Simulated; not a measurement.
**Magnetic state of Sr2CrO4 from several starts**

Wanted: the moments of Sr2CrO4 and the energy of each order that was tried.

Method: PBE with U = 3.5 eV on Cr d; plane-wave spin-polarised DFT, collinear, default PAW files, self-consistent single point.

Most raw output is cut from this account.

## Step 1: Starting point

The structure is tetragonal, space group I4/mmm (No. 139). The conventional cell has a = 3.772 Å, b = 3.772 Å, c = 12.632 Å, α = 90.00°, β = 90.00°, γ = 90.00°. Nearest to Sr lie 9 O at 2.49 to 2.67 Å. Nearest to Cr lie 6 O at 1.89 to 1.97 Å. Nearest to O lie 1 Cr at 1.97 Å and 5 Sr at 2.49 to 2.67 Å. Nearest to O lie 2 Cr at 1.89 Å and 4 Sr at 2.64 Å. Farther neighbours and most contacts between anions are not listed.

## Step 2: Run 1 (ferro +)

The first start has every moment pointing the same way.

input.yaml

```yaml
crystal:
  lattice:
    - [-1.8861519754, 1.8861519754, 6.3161875397]
    - [1.8861519754, -1.8861519754, 6.3161875397]
    - [1.8861519754, 1.8861519754, -6.3161875397]
  atoms:
    - { symbol: Sr, position: [0.64628022, 0.64628022, 0.0] }
    - { symbol: Sr, position: [0.35371978, 0.35371978, 0.0] }
    - { symbol: Cr, position: [0.0, 0.0, 0.0], spin: 3.0 }
    - { symbol: O, position: [0.84368432, 0.84368432, 0.0] }
    - { symbol: O, position: [0.15631568, 0.15631568, 0.0] }
    - { symbol: O, position: [0.5, 0.0, 0.5] }
    - { symbol: O, position: [0.0, 0.5, 0.5] }
magnetization:
  spin_polarized: true
kpoints:
  mp_grid: { grid: [10, 10, 10] }
hamiltonian:
  xc: pbe
  hubbard:
    sites: [{ species: Cr, l: d, u_eff: 3.5 }]
    projectors: ortho-atomic
scf:
  occupations: { method: fermi_dirac, width: 0.1 }
checkpoint:
  write: ground.run
  compress: false
  write_wavefunctions: false
  write_every: 100000
```

Run with:

```
$ dft run input.yaml --threads 4 --pin off --max-ram 8192MiB --backend cpu --events-out ev --progress --plain --runs-dir out
```

Wall time 3.3 min (4 threads of Arm Neoverse V1, shared host); peak memory 4.5 GiB; 12 min of CPU time.

Site moment by atom:

| atom | site moment (μB) |
| --- | --- |
| Sr1 | 0.00 |
| Sr2 | 0.00 |
| Cr3 | 1.83 |
| O4 | -0.02 |
| O5 | -0.02 |
| O6 | -0.11 |
| O7 | -0.11 |

The run ends ferromagnetic, with moments up to 1.83 μB.

## Step 3: Start 2: antiferro q=(0,0,1/2) +−

Wavevectors q are in fractions of the reciprocal vectors of the first cell as typed.

Now an order with opposed moments, at the same cutoff and smearing.

To compare like with like, the orbital state of the lowest run so far is carried over.

This order needs a doubled cell of 14 atoms.

input.yaml

```yaml
crystal:
  lattice:
    - [-1.8861519754, 1.8861519754, 6.3161875397]
    - [1.8861519754, -1.8861519754, 6.3161875397]
    - [3.7723039508, 3.7723039508, -12.6323750794]
  atoms:
    - { symbol: Sr, position: [0.64628022, 0.64628022, 0.0] }
    - { symbol: Sr, position: [0.64628022, 0.64628022, 0.5] }
    - { symbol: Sr, position: [0.35371978, 0.35371978, 0.0] }
    - { symbol: Sr, position: [0.35371978, 0.35371978, 0.5] }
    - { symbol: Cr, position: [0.0, 0.0, 0.0], spin: 3.0 }
    - { symbol: Cr, position: [0.0, 0.0, 0.5], spin: -3.0 }
    - { symbol: O, position: [0.84368432, 0.84368432, 0.0] }
    - { symbol: O, position: [0.84368432, 0.84368432, 0.5] }
    - { symbol: O, position: [0.15631568, 0.15631568, 0.0] }
    - { symbol: O, position: [0.15631568, 0.15631568, 0.5] }
    - { symbol: O, position: [0.5, 0.0, 0.25] }
    - { symbol: O, position: [0.5, 0.0, 0.75] }
    - { symbol: O, position: [0.0, 0.5, 0.25] }
    - { symbol: O, position: [0.0, 0.5, 0.75] }
magnetization:
  spin_polarized: true
kpoints:
  mp_grid: { grid: [10, 10, 5] }
hamiltonian:
  xc: pbe
  hubbard:
    occupation_matrices:
      a2_more:
        matrix:
          - [0.4073, 0.0, 0.0, 0.0, 0.0]
          - [0.0, 0.8854, 0.0, 0.0, 0.0]
          - [0.0, 0.0, 0.8854, 0.0, 0.0]
          - [0.0, 0.0, 0.0, 0.3701, 0.0]
          - [0.0, 0.0, 0.0, 0.0, 0.7463]
      a2_less:
        matrix:
          - [0.316, 0.0, 0.0, 0.0, 0.0]
          - [0.0, 0.1525, 0.0, 0.0, 0.0]
          - [0.0, 0.0, 0.1525, 0.0, 0.0]
          - [0.0, 0.0, 0.0, 0.3011, 0.0]
          - [0.0, 0.0, 0.0, 0.0, 0.1555]
    sites:
      - { site: 4, l: d, u_eff: 3.5, starting_ns: [{ spin: up, occupation_matrix: a2_more }, { spin: down, occupation_matrix: a2_less }] }
      - { site: 5, l: d, u_eff: 3.5, starting_ns: [{ spin: up, occupation_matrix: a2_less }, { spin: down, occupation_matrix: a2_more }] }
    projectors: ortho-atomic
scf:
  occupations: { method: fermi_dirac, width: 0.1 }
  lower_state_search: "off"
checkpoint:
  write: ground.run
  compress: false
  write_wavefunctions: false
  write_every: 100000
output:
  write_density: true
  write_potential: true
  elf: true
  volumetric_format: npy
```

Elapsed: 93 s, on 4 threads; peak memory 2 GiB; 6 min of CPU time.

Site moment by atom:

| atom | site moment (μB) |
| --- | --- |
| Sr1 | 0.00 |
| Sr2 | 0.00 |
| Sr3 | 0.00 |
| Sr4 | 0.00 |
| Cr5 | 1.76 |
| Cr6 | -1.76 |
| O7 | -0.02 |
| O8 | 0.02 |
| O9 | -0.02 |
| O10 | 0.02 |
| O11 | 0.00 |
| O12 | 0.00 |
| O13 | 0.00 |
| O14 | 0.00 |

The run ends antiferromagnetic, with moments up to 1.76 μB, 10.5 meV an atom above the first run in free energy.

## Step 4: Start 3: antiferro q=(0,1/2,0) +−

The density is converged from the given moments; the state reached depends on that start.

The shells start from the occupation matrices of the lowest run so far, in the hope that the orders share one orbital state.

This order needs a doubled cell of 14 atoms.

This run holds the same structure in another cell (b 6.856 → 13.713 Å, c 13.713 → 6.856 Å).

input.yaml, the sections that differ from step 3:

```yaml
crystal:
  lattice:
    - [-1.8861519754, 1.8861519754, 6.3161875397]
    - [3.7723039508, -3.7723039508, 12.6323750794]
    - [1.8861519754, 1.8861519754, -6.3161875397]
  atoms:
    - { symbol: Sr, position: [0.64628022, 0.32314011, 0.0] }
    - { symbol: Sr, position: [0.64628022, 0.82314011, 0.0] }
    - { symbol: Sr, position: [0.35371978, 0.17685989, 0.0] }
    - { symbol: Sr, position: [0.35371978, 0.67685989, 0.0] }
    - { symbol: Cr, position: [0.0, 0.0, 0.0], spin: 3.0 }
    - { symbol: Cr, position: [0.0, 0.5, 0.0], spin: -3.0 }
    - { symbol: O, position: [0.84368432, 0.42184216, 0.0] }
    - { symbol: O, position: [0.84368432, 0.92184216, 0.0] }
    - { symbol: O, position: [0.15631568, 0.07815784, 0.0] }
    - { symbol: O, position: [0.15631568, 0.57815784, 0.0] }
    - { symbol: O, position: [0.5, 0.0, 0.5] }
    - { symbol: O, position: [0.5, 0.5, 0.5] }
    - { symbol: O, position: [0.0, 0.25, 0.5] }
    - { symbol: O, position: [0.0, 0.75, 0.5] }
kpoints:
  mp_grid: { grid: [10, 5, 10] }
# magnetization, hamiltonian, scf, checkpoint: as in step 3
# output: removed
```

Run time: 86 s. Hardware: 4 threads; peak memory 2.7 GiB; 5.7 min of CPU time.

Site moment by atom:

| atom | site moment (μB) |
| --- | --- |
| Sr1 | 0.00 |
| Sr2 | 0.00 |
| Sr3 | 0.00 |
| Sr4 | 0.00 |
| Cr5 | 1.82 |
| Cr6 | -1.82 |
| O7 | 0.02 |
| O8 | -0.02 |
| O9 | -0.02 |
| O10 | 0.02 |
| O11 | -0.14 |
| O12 | 0.14 |
| O13 | 0.00 |
| O14 | 0.00 |

The run ends antiferromagnetic, with moments up to 1.82 μB, 5.10 meV an atom above the first run in free energy.

## Step 5: Energies of the orders

Lowest of the starts tried; no proof of the ground state. Ranking, by row:

| typed order | final state | order kept | energy over the lowest (meV an atom) | energy (meV a magnetic atom) | largest moment (μB) | net moment (μB a cell) | atoms |
| --- | --- | --- | --- | --- | --- | --- | --- |
| ferro + | ferromagnetic | yes | 0 | 0 | 1.835 | 2.001 | 7 |
| antiferro q=(0,1/2,0) +- | antiferromagnetic | yes | 5.103 | 35.72 | 1.821 | 0 | 14 |
| antiferro q=(0,0,1/2) +- | antiferromagnetic | yes | 10.48 | 73.36 | 1.759 | 0 | 14 |

## Step 6: Against a Heisenberg model

Couplings from a run on the lowest state (constrained moments), for some of the shells:

| pair | distance (Å) | mean J (meV) | range within the shell (meV) |
| --- | --- | --- | --- |
| Cr–Cr | 3.77 | 9.84 | 0 |
| Cr–Cr | 5.33 | 1.02 | 0 |
| Cr–Cr | 6.86 | 0.0982 | 0 |
| Cr–Cr | 7.54 | 0.381 | 0 |
| Cr–Cr | 8.44 | -0.309 | 0 |
| Cr–Cr | 8.69 | 0.0141 | 0 |
| Cr–Cr | 10.19 | 0.00775 | 0 |
| Cr–Cr | 10.67 | 0.0568 | 0 |

With E = −Σ J e·e over ordered pairs, summed pair by pair out to 11.51 Å, the orders cost (meV a magnetic atom):

| typed order | self-consistent | from the couplings |
| --- | --- | --- |
| ferro + | 0.0 | 0.0 |
| antiferro q=(0,1/2,0) +- | 35.7 | 45.9 |
| antiferro q=(0,0,1/2) +- | 73.4 | 74.4 |

## Step 7: Summary of results

| Quantity | Value |
| --- | --- |
| lowest state found | ferromagnetic (typed ferro +) |
| largest site moment in that state | 1.83 μB |
| net moment a cell in that state | 2 μB |
| next state | antiferromagnetic, 35.7 meV a magnetic atom higher |

In words: Of the runs that finished, the ferromagnetic state from the start «ferro +» lies lowest, with moments up to 1.83 μB, 36 meV a magnetic atom below the next, an antiferromagnetic state. The moments on Cr change by no more than 5 % between the orders, so they keep their size. The couplings rank the orders as the self-consistent runs do; the largest miss is 10.2 meV, on an order at 35.7 meV. These are free energies at a smearing of 0.1 eV.

What this leaves open: Only free energies at a smearing of 0.1 eV are compared; with states at the Fermi level the differences shift at zero width. Only the starts of this study were tried; further patterns, canted and longer-period orders are not in the ranking. The cell is a computed entry of a database, at its computed volume; whether it is the phase that this substance takes at low temperature was not checked, so the results belong to this structure alone. This state has no gap, for one spin at least. Whether the real crystal is a metal was not checked: correlation or a distortion that this level or cell lacks can open a gap in such compounds, and a U can create order in a metal.

[Logs and program files are shortened in this print: banners, set-up blocks, solver, clock and traceback lines can be left out without a mark of their own.]

[Logs are printed without paths, hosts, clocks, repeated set-up lines and the standing remarks that a program may print on its own settings, such as how far it seeks lower states.]

[Hosts, paths, dates, database ids (printed as entryN), source tags and the programs' standing remarks are cut or masked in the printed files.]

[Where a cell is said to come from a database of computed structures, the database is the Materials Project.]
